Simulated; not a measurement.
# The GaP/InP superlattice along [001]: levels across the interface

Aim: core levels and layer-resolved states across the GaP/InP superlattice along [001]. Spin–orbit coupling is left out of the bands throughout.

Program: an electronic-structure code. Level of theory: DFT, LDA, plane-wave PAW, default files, scalar-relativistic. Results are calculated unless marked as measured.

**1. Starting point**

The cell holds 16 atoms: 4 Ga, 8 P and 4 In. Its edges and angles: a = 3.927 Å, b = 3.927 Å, c = 23.075 Å, α = 90.0°, β = 90.0°, γ = 90.0°. It derives from GaP and InP. How the cell was made: superlattice; lower half GaP; upper half InP; 8 atomic planes a side; in-plane lattice 5.5531 Å as the cubic edge; in-plane lattice (Å): 5.5531. The structure's axis is c.

**2. Relaxing the atoms**

Atoms near a foreign or missing neighbour move off the ideal sites, so they are relaxed first.

Input file input.yaml:

```yaml
crystal:
  lattice:
    - [3.9266523443, 0.0, 0.0]
    - [0.0, 3.9266523443, 0.0]
    - [0.0, 0.0, 23.07455]
  atoms:
    - { symbol: Ga, position: [0.0, 0.0, 0.0] }
    - { symbol: P, position: [0.5, 0.0, 0.0578300823] }
    - { symbol: Ga, position: [0.5, 0.5, 0.1156601646] }
    - { symbol: P, position: [0.0, 0.5, 0.1734902468] }
    - { symbol: Ga, position: [0.0, 0.0, 0.2313203291] }
    - { symbol: P, position: [0.5, 0.0, 0.2891504114] }
    - { symbol: Ga, position: [0.5, 0.5, 0.3469804937] }
    - { symbol: P, position: [0.0, 0.5, 0.4048105759] }
    - { symbol: In, position: [0.0, 0.0, 0.4626406582] }
    - { symbol: P, position: [0.5, 0.0, 0.5298105759] }
    - { symbol: In, position: [0.5, 0.5, 0.5969804937] }
    - { symbol: P, position: [0.0, 0.5, 0.6641504114] }
    - { symbol: In, position: [0.0, 0.0, 0.7313203291] }
    - { symbol: P, position: [0.5, 0.0, 0.7984902468] }
    - { symbol: In, position: [0.5, 0.5, 0.8656601646] }
    - { symbol: P, position: [0.0, 0.5, 0.9328300823] }
kpoints:
  mp_grid: { grid: [6, 6, 1] }
scf:
  occupations: { method: fermi_dirac, width: 0.02 }
  n_extra_bands: 16
hamiltonian:
  xc: lda
  pseudopotentials: { kind: paw }
output:
  forces: true
relax:
  f_tol: 0.03
  max_steps: 40
  cell: { fix: [a, b, angles] }
```

Launch:

```sh
dft run input.yaml --threads 3 --pin off --max-ram 8192MiB --backend cpu --events-out ev --progress --plain --runs-dir out
```

Numbers of over 12 decimals in the logs are rounded to 6 here.

Log:

```text
scf.n_extra_bands = 16 over 72 filled bands (N_el = 144.0): the run solves 88 bands
Engine: dft, x86_64-unknown-linux-gnu
Pseudopotentials: kind: paw
Pseudopotential: Ga, paw, valence charge 13, recommended cutoff 420 eV (normal), Ga.paw
Pseudopotential: P, paw, valence charge 5, recommended cutoff 420 eV (normal), P.paw
Pseudopotential: In, paw, valence charge 13, recommended cutoff 420 eV (normal), In.paw
Functional definition: SPW92
  exchange = slater_x
  correlation = pw_c
Crystal: 16 atoms, lattice volume = 355.777 Å³
Basis set: ecut = 420 eV, 7013 PW (Γ)
Bands: 88, of which v1, the nominal top of the filled ones, is band 72 counted from 1 (71 counted from 0)
Symmetry: 4 space group operations
Space group: Pmm2 (ITA 25), of the structure as read, at distance tolerance 7.1e-5 Å
k-points: 16 of 36
Non-local potential: Ga, projectors of the file, l = 0: 2, l = 1: 2, l = 2: 3, l = 3: 1
Non-local potential: P, projectors of the file, l = 0: 2, l = 1: 2, l = 2: 2
Non-local potential: In, projectors of the file, l = 0: 2, l = 1: 2, l = 2: 2, l = 3: 2
PAW form: soft (Blöchl's): semilocal exchange-correlation on the pseudo side does not see the compensation charge
PAW frozen core: Ga, regenerated for the run's functional, and the local potential with it (the file was generated under x = pbe(κ = 0.804, μ = 0.219515), c = pbe(β = 0.066725))
PAW frozen core: P, regenerated for the run's functional, and the local potential with it (the file was generated under x = pbe(κ = 0.804, μ = 0.219515), c = pbe(β = 0.066725))
PAW frozen core: In, regenerated for the run's functional, and the local potential with it (the file was generated under x = pbe(κ = 0.804, μ = 0.219515), c = pbe(β = 0.066725))
PAW one-centre angular grid: Ga, 590 points (default); XC on 64 Gauss nodes
PAW one-centre angular grid: P, 110 points (default); XC on 64 Gauss nodes
PAW one-centre angular grid: In, 590 points (default); XC on 64 Gauss nodes
Initial density: superposition of atomic densities (neutral atoms: chi_scale 0, normalization atom), corrected by the library's trained network
Initial wavefunctions: pseudopotential atomic-orbital guess
Functional: x = slater, c = lda
SCF iter   1: F=—  HF=-42468.497844 eV  |F-HF|=—  |Δ(HF+E_count)|=         —  Δρ=7.35e-3  dr2=2.40e-1  ethr=1.77e-3  ⟨swp⟩=8.4  Hψ=6428  notcnv=0  defer=15
preconditioner: auto → Resta (q_TF=auto, 2.347 Å⁻¹)  ε∞=4.0  [insulator: Δε(μ)=0.770 eV  Ē_g=13.559 eV  σ=0.020 eV  W_gap=1.00  n_scr=88 (ndim 8)  ℏωp=23.6 eV  f_vac=0.012  D(μ)=0.00/eV (n_scr^D=0)  ε∞_Penn≈4.0]
SCF iter   2: F=—  HF=-42468.436079 eV  |F-HF|=—  |Δ(HF+E_count)|=   6.18e-2  Δρ=3.53e-3  dr2=4.44e-2  ethr=1.67e-4  ⟨swp⟩=2.6  Hψ=2040  notcnv=0  defer=142
SCF iter   3: F=—  HF=-42468.426313 eV  |F-HF|=—  |Δ(HF+E_count)|=   9.77e-3  Δρ=1.09e-3  dr2=1.57e-2  ethr=3.08e-5  ⟨swp⟩=3.7  Hψ=2407  notcnv=0  defer=142
SCF iter   4: F=—  HF=-42468.424412 eV  |F-HF|=—  |Δ(HF+E_count)|=   1.90e-3  Δρ=3.71e-4  dr2=6.36e-4  ethr=1.09e-5  ⟨swp⟩=2.5  Hψ=1597  notcnv=0  defer=142
SCF iter   5: F=—  HF=-42468.424389 eV  |F-HF|=—  |Δ(HF+E_count)|=   2.30e-5  Δρ=8.77e-5  dr2=6.63e-5  ethr=4.42e-7  ⟨swp⟩=2.4  Hψ=1706  notcnv=0  defer=142
SCF iter   6: F=—  HF=-42468.424535 eV  |F-HF|=—  |Δ(HF+E_count)|=   1.46e-4  Δρ=3.69e-5  dr2=1.56e-5  ethr=4.60e-8  ⟨swp⟩=2.9  Hψ=2694  notcnv=0  defer=142
SCF iter   7: F=—  HF=-42468.424533 eV  |F-HF|=—  |Δ(HF+E_count)|=   1.43e-6  Δρ=1.33e-5  dr2=8.69e-7  ethr=1.09e-8  ⟨swp⟩=2.1  Hψ=2426  notcnv=0  defer=142
SCF iter   8: F=—  HF=-42468.424533 eV  |F-HF|=—  |Δ(HF+E_count)|=   9.17e-8  Δρ=5.27e-6  dr2=1.46e-7  ethr=6.03e-10  ⟨swp⟩=2.0  Hψ=2418  notcnv=0  defer=142
SCF iter   9: F=-42468.424533 eV  HF=-42468.424533 eV  |F-HF|=5.82e-10  |Δ(HF+E_count)|=   5.56e-8  Δρ=1.32e-6  dr2=1.03e-8  ethr=6.94e-11  ⟨swp⟩=4.5  Hψ=4958  notcnv=0
SCF 1 converged in 9 iterations: F = -42468.424533 eV  dr2 = 1.03e-8
  greatest PAW one-centre occupation: 0.995 electrons in one spin orbital (limit 2), on the Ga atom at site 0 (counted from 0), in its partial waves of l = 2
relax step   1: F+E_penalty+E_count = -42468.42453318 eV  Δ(F+E_penalty+E_count) = +0.000e0 eV  max|allowed force component| = 1.727e0 eV/Å  Δτ_max = 0.0000 Å  P = -0.237 GPa  Ω = 355.777 Å³  fix = [a, b, alpha, beta, gamma]  reactions: a +0.076, b +1.022 GPa  (9 SCF iters, dr2 threshold 1.00e-7 eV, accepted)
Crystal: 16 atoms, lattice volume = 349.547 Å³
Basis set: ecut = 420 eV, 6899 PW (Γ)
Initial density: handed on by an earlier stage of this run
Initial wavefunctions: those handed on with the density
iter 1 solved again at ethr=1.91e-4 eV; its pass at ethr=3.10e-3 eV (dr2=2.75e-1 eV) is discarded
SCF iter   1: F=—  HF=-42468.886443 eV  |F-HF|=—  |Δ(HF+E_count)|=         —  Δρ=1.10e-2  dr2=2.78e-1  ethr=1.91e-4  ⟨swp⟩=3.9  Hψ=7932  notcnv=0
preconditioner: auto → Resta (q_TF=auto, 2.353 Å⁻¹)  ε∞=4.1  [insulator: Δε(μ)=0.966 eV  Ē_g=13.643 eV  σ=0.020 eV  W_gap=1.00  n_scr=88 (ndim 8)  ℏωp=23.8 eV  f_vac=0.004  D(μ)=0.00/eV (n_scr^D=0)  ε∞_Penn≈4.1]
SCF iter   2: F=—  HF=-42468.837858 eV  |F-HF|=—  |Δ(HF+E_count)|=   4.86e-2  Δρ=5.78e-3  dr2=6.85e-2  ethr=1.91e-4  ⟨swp⟩=3.7  Hψ=1837  notcnv=0
SCF iter   3: F=—  HF=-42468.821929 eV  |F-HF|=—  |Δ(HF+E_count)|=   1.59e-2  Δρ=7.71e-4  dr2=2.14e-3  ethr=4.75e-5  ⟨swp⟩=5.1  Hψ=2386  notcnv=0  defer=1
SCF iter   4: F=—  HF=-42468.821780 eV  |F-HF|=—  |Δ(HF+E_count)|=   1.50e-4  Δρ=3.86e-4  dr2=3.24e-4  ethr=1.49e-6  ⟨swp⟩=2.3  Hψ=2773  notcnv=0  defer=1
SCF iter   5: F=—  HF=-42468.821532 eV  |F-HF|=—  |Δ(HF+E_count)|=   2.47e-4  Δρ=1.16e-4  dr2=4.51e-5  ethr=2.25e-7  ⟨swp⟩=2.0  Hψ=2587  notcnv=0  defer=1
SCF iter   6: F=—  HF=-42468.821535 eV  |F-HF|=—  |Δ(HF+E_count)|=   2.71e-6  Δρ=2.32e-5  dr2=1.86e-6  ethr=3.13e-8  ⟨swp⟩=2.3  Hψ=2516  notcnv=0  defer=1
SCF iter   7: F=-42468.821535 eV  HF=-42468.821535 eV  |F-HF|=2.32e-8  |Δ(HF+E_count)|=   2.28e-7  Δρ=4.46e-6  dr2=9.17e-8  ethr=1.11e-9  ⟨swp⟩=5.1  Hψ=4958  notcnv=0
SCF 2 converged in 7 iterations: F = -42468.821535 eV  dr2 = 9.17e-8
  greatest PAW one-centre occupation: 0.994 electrons in one spin orbital (limit 2), on the Ga atom at site 6 (counted from 0), in its partial waves of l = 2
relax step   2: F+E_penalty+E_count = -42468.82153526 eV  Δ(F+E_penalty+E_count) = -3.970e-1 eV  max|allowed force component| = 2.194e-1 eV/Å  Δτ_max = 0.1397 Å  P = +0.823 GPa  Ω = 349.547 Å³  energy of the carried Pulay correction = +1.598e-3 eV  fix = [a, b, alpha, beta, gamma]  reactions: a +1.040, b +1.154 GPa  (7 SCF iters, dr2 threshold 1.60e-6 eV, accepted)
Crystal: 16 atoms, lattice volume = 350.279 Å³
Basis set: ecut = 420 eV, 6907 PW (Γ)
iter 1 solved again at ethr=4.34e-6 eV; its pass at ethr=3.10e-3 eV (dr2=6.25e-3 eV) is discarded
SCF iter   1: F=—  HF=-42468.833011 eV  |F-HF|=—  |Δ(HF+E_count)|=         —  Δρ=1.73e-3  dr2=6.86e-3  ethr=4.34e-6  ⟨swp⟩=4.3  Hψ=6745  notcnv=0
preconditioner: auto → Resta (q_TF=auto, 2.353 Å⁻¹)  ε∞=4.1  [insulator: Δε(μ)=0.979 eV  Ē_g=13.624 eV  σ=0.020 eV  W_gap=1.00  n_scr=88 (ndim 8)  ℏωp=23.8 eV  f_vac=0.005  D(μ)=0.00/eV (n_scr^D=0)  ε∞_Penn≈4.1]
SCF iter   2: F=—  HF=-42468.831876 eV  |F-HF|=—  |Δ(HF+E_count)|=   1.13e-3  Δρ=8.95e-4  dr2=1.57e-3  ethr=4.34e-6  ⟨swp⟩=1.5  Hψ=1441  notcnv=0
SCF iter   3: F=—  HF=-42468.831660 eV  |F-HF|=—  |Δ(HF+E_count)|=   2.17e-4  Δρ=1.36e-4  dr2=6.04e-5  ethr=1.09e-6  ⟨swp⟩=3.2  Hψ=2437  notcnv=0
SCF iter   4: F=—  HF=-42468.831652 eV  |F-HF|=—  |Δ(HF+E_count)|=   7.67e-6  Δρ=6.50e-5  dr2=9.58e-6  ethr=4.20e-8  ⟨swp⟩=2.0  Hψ=2652  notcnv=0
iter 5 did not close the SCF: its close was put off for the readings that it lacked (scf_convergence_deferred on its scf_iter line)
SCF iter   5: F=-42468.831641 eV  HF=-42468.831642 eV  |F-HF|=2.95e-7  |Δ(HF+E_count)|=   1.02e-5  Δρ=1.91e-5  dr2=1.26e-6  ethr=6.65e-9  ⟨swp⟩=2.0  Hψ=2578  notcnv=0
SCF iter   6: F=-42468.831642 eV  HF=-42468.831642 eV  |F-HF|=3.01e-9  |Δ(HF+E_count)|=   3.37e-8  Δρ=4.13e-6  dr2=5.68e-8  ethr=8.73e-10  ⟨swp⟩=3.1  Hψ=5675  notcnv=0
SCF 3 converged in 6 iterations: F = -42468.831642 eV  dr2 = 5.68e-8
relax step   3: F+E_penalty+E_count = -42468.83164167 eV  Δ(F+E_penalty+E_count) = -1.011e-2 eV  max|allowed force component| = 5.709e-3 eV/Å  Δτ_max = 0.0340 Å  P = +0.630 GPa  Ω = 350.279 Å³  energy of the carried Pulay correction = +1.409e-3 eV  fix = [a, b, alpha, beta, gamma]  reactions: a +0.943, b +0.950 GPa  (6 SCF iters, dr2 threshold 1.60e-6 eV, accepted)
Initial wavefunctions: pseudopotential atomic-orbital guess (no wavefunctions were taken with the density)
iter 1 solved again at ethr=5.41e-7 eV; its pass at ethr=3.10e-3 eV (dr2=7.80e-4 eV) is discarded
SCF iter   1: F=—  HF=-42468.830187 eV  |F-HF|=—  |Δ(HF+E_count)|=         —  Δρ=2.23e-5  dr2=3.27e-7  ethr=5.41e-7  ⟨swp⟩=3.9  Hψ=10350  notcnv=0
eigensolver tolerance schedule: the retry pair's looser diagonalisation over-reported the residual by 2383.30 of it (diagonalisation noise at 0.71 of the residual, at the tolerance the schedule requests for it); recorded, not acted on — ethr = c·dr2/N_el stays at c = 1.0e-1
preconditioner: auto → Resta (q_TF=auto, 2.353 Å⁻¹)  ε∞=4.1  [insulator: Δε(μ)=0.983 eV  Ē_g=13.623 eV  σ=0.020 eV  W_gap=1.00  n_scr=88 (ndim 8)  ℏωp=23.8 eV  f_vac=0.004  D(μ)=0.00/eV (n_scr^D=0)  ε∞_Penn≈4.1]
SCF iter   2: F=—  HF=-42468.830313 eV  |F-HF|=—  |Δ(HF+E_count)|=   1.25e-4  Δρ=1.26e-5  dr2=1.37e-7  ethr=2.27e-10  ⟨swp⟩=3.8  Hψ=3397  notcnv=0
SCF iter   3: F=—  HF=-42468.830313 eV  |F-HF|=—  |Δ(HF+E_count)|=   7.25e-8  Δρ=2.21e-6  dr2=6.07e-9  ethr=9.52e-11  ⟨swp⟩=2.1  Hψ=2320  notcnv=0
SCF iter   4: F=—  HF=-42468.830313 eV  |F-HF|=—  |Δ(HF+E_count)|=   7.45e-9  Δρ=5.79e-7  dr2=1.38e-9  ethr=4.22e-12  ⟨swp⟩=2.0  Hψ=2639  notcnv=0
SCF iter   5: F=—  HF=-42468.830313 eV  |F-HF|=—  |Δ(HF+E_count)|=  2.91e-11  Δρ=2.22e-7  dr2=2.14e-10  ethr=1.00e-12  ⟨swp⟩=2.0  Hψ=2549  notcnv=0
SCF iter   6: F=-42468.830313 eV  HF=-42468.830313 eV  |F-HF|=7.28e-12  |Δ(HF+E_count)|=  1.09e-10  Δρ=6.11e-8  dr2=1.93e-11  ethr=1.00e-12  ⟨swp⟩=4.2  Hψ=4210  notcnv=0
SCF 4 converged in 6 iterations: F = -42468.830313 eV  dr2 = 1.93e-11
relax step   4: F+E_penalty+E_count = -42468.83031274 eV  Δ(F+E_penalty+E_count) = +1.329e-3 eV  max|allowed force component| = 5.728e-3 eV/Å  Δτ_max = 0.0000 Å  P = +0.627 GPa  Ω = 350.279 Å³  fix = [a, b, alpha, beta, gamma]  reactions: a +0.942, b +0.949 GPa  stress off target by 8.61e-3 GPa on what of the cell is left free  SCF on the basis re-selected at this cell (its energy is not comparable with the rows above)  (6 SCF iters)
basis re-selected at this cell: Δ(F+E_penalty+E_count) = +1.329e-3 eV, ΔP = -0.002 GPa vs the last step (what re-selecting the basis moved, of the pressure what is left beyond the Pulay correction that the steps carried, after the strain that the cell walked since its last selection, with what the two solves' SCF thresholds leave and, on support functions, any second-order correction that the steps lacked; it is no m [...]
SCF converged after 6 iterations
Free energy (F): -42468.830313 eV
Harris-Foulkes:  -42468.830313 eV  (|F-HF|=7.28e-12)
Internal energy: -42468.830313 eV  (E = F + TS)
E sigma→0 (E₀):  -42468.830313 eV
Fermi energy:    7.880812 eV
--- Per-component energies (eV) ---
  E_band       = -431.024124
  E_kinetic    = 2012.625813
  E_local      = -14955.523818  (includes V_loc(G=0)·N_el)
  E_nonlocal   = 3472.038809
  E_hartree    = 6555.690846
  E_xc         = -1621.643386
  E_vxc        = -1129.683912  (∫ρ·V_xc dr)
  E_paw        = -28037.715683  (= ΣΔE_a)
  E_vpaw       = -2941.862596  (= ΣTr[D̂ρ^β])
  E_aug_tail   = -0.000364  (compensation charges beyond the density's cutoff)
  E_ewald      = -9903.293407
  E_core_change = 8.990877  (= ΣΔE_core)
  E_smearing   = -0.000000  (= −TS)
  E_closure    = 0.000000  (closes the sum)
  Σ components = -42468.830313   (vs F -42468.830313, Δ=0.00e0)
--- Forces (eV/Å), atoms counted from 1 ---
  atom   1  Ga     0.00000000    -0.00000000    -0.00026829
  atom   2  P     -0.00000000     0.00000000     0.00567903
  atom   3  Ga    -0.00000000     0.00000000     0.00475321
  atom   4  P      0.00000000    -0.00000000    -0.00096134
  atom   5  Ga    -0.00000000     0.00000000     0.00365789
  atom   6  P     -0.00000000     0.00000000     0.00046800
  atom   7  Ga    -0.00000000     0.00000000     0.00298086
  atom   8  P      0.00000000    -0.00000000    -0.00392506
  atom   9  In     0.00000000    -0.00000000    -0.00205062
  atom  10  P      0.00000000    -0.00000000    -0.00118608
  atom  11  In    -0.00000000     0.00000000     0.00403911
  atom  12  P      0.00000000    -0.00000000    -0.00557766
  atom  13  In     0.00000000    -0.00000000    -0.00234925
  atom  14  P      0.00000000    -0.00000000    -0.00572814
  atom  15  In     0.00000000    -0.00000000    -0.00179508
  atom  16  P     -0.00000000     0.00000000     0.00226295
  max |Σ_I F_I| component: 4.74e-7 eV/Å
--- Stress (GPa, compression-positive) ---
        0.941881       0.000000      -0.000000
        0.000000       0.949115      -0.000000
       -0.000000      -0.000000      -0.008612
  P = ⅓ Tr σ = 0.6275 GPa (6.275 kbar)
--- Relaxed structure (3 steps of the walk, 3 accepted, 1 SCFs on fresh bases) ---
  F+E_penalty+E_count = -42468.83031274 eV   max|allowed force component| = 5.728e-3 eV/Å   (the final SCF, on the basis selected at the relaxed cell)
  cell:  # Å, volume = 350.2794 Å³
    - [3.9266523443, 0, 0]
    - [0, 3.9266523443, 0]
    - [0, 0, 22.717978]
  atoms:
    - { symbol: Ga, position: [-4.160151333591662e-18, 0, -0.00425106] }
    - { symbol: P, position: [0.5, 0, 0.053437] }
    - { symbol: Ga, position: [0.5, 0.5, 0.111064] }
    - { symbol: P, position: [-4.655389697522053e-18, 0.5, 0.168733] }
    - { symbol: Ga, position: [-4.8252503922374476e-18, 0, 0.226390] }
    - { symbol: P, position: [0.5, 0.0, 0.284056] }
    - { symbol: Ga, position: [0.5, 0.5, 0.341816] }
    - { symbol: P, position: [-5.73994071784449e-18, 0.5, 0.398945] }
    - { symbol: In, position: [4.125267431811885e-18, 0, 0.466856] }
    - { symbol: P, position: [0.5, 0, 0.534156] }
    - { symbol: In, position: [0.5, 0.5, 0.601522] }
    - { symbol: P, position: [4.666319888113902e-18, 0.5, 0.668919] }
    - { symbol: In, position: [4.850359415519552e-18, 0, 0.736277] }
    - { symbol: P, position: [0.5, 0, 0.803630] }
    - { symbol: In, position: [0.5, 0.5, 0.870869] }
    - { symbol: P, position: [5.7502211934834714e-18, 0.5, 0.938706] }
```

The job ended after 48 s (3 threads of Intel Xeon at 2.80GHz (Skylake/Cascade Lake), shared host; peak memory 1 GiB).

Relaxation path:

```
step  energy less that of the first step (eV)  largest force component (eV/Å)  pressure (GPa)  volume (Å³)
   1                                   0.0000                          1.7270           -0.24       355.78
   2                                  -0.3970                          0.2194            0.82       349.55
   3                                  -0.4071                          0.0057            0.63       350.28
  4*                                  -0.4058                          0.0057            0.63       350.28
```

Relaxation steps marked * repeat the geometry before them on a plane-wave basis chosen anew for their cell, so energy and pressure can jump there.

The run keeps the 4 symmetry operations that it works with, so distortions that break them were not tested.

```
     cell as run  before   after  change
           a (Å)   3.927   3.927  +0.0 %
           b (Å)   3.927   3.927  +0.0 %
           c (Å)  23.075  22.718  -1.5 %
volume (Å³/atom)   22.24   21.89  -1.5 %
```

The atoms that moved most (Å, as changes of fractional coordinates times the final cell):

```
atom     dx     dy      dz  length
 P16  0.000  0.000   0.133   0.133
  P8  0.000  0.000  -0.133   0.133
In15  0.000  0.000   0.118   0.118
 Ga7  0.000  0.000  -0.117   0.117
 P14  0.000  0.000   0.117   0.117
  P6  0.000  0.000  -0.116   0.116
In13  0.000  0.000   0.113   0.113
 Ga5  0.000  0.000  -0.112   0.112
```

This step gave:

```yaml
free_energy: -42468.8303 eV
fermi_energy: 7.881 eV
gap_by_band_count: 0.9830 eV
symmetry_operations: 4
pressure: 0.6275 GPa
```

The relaxation ends with a largest force component of 0.0057 eV/Å.

[end of part 1 of 4]

[Logs are printed without paths, hosts, clocks, repeated set-up lines and the standing remarks that a program may print on its own settings, such as how far it seeks lower states.]

[Hosts, paths, dates, database ids (printed as entryN), source tags and the programs' standing remarks are cut or masked in the printed files.]

[Maps of the electrostatic potential energy from the program leave out the sawtooth potential of an applied field or a dipole correction, so their vacuum need not be flat; work functions include it.]
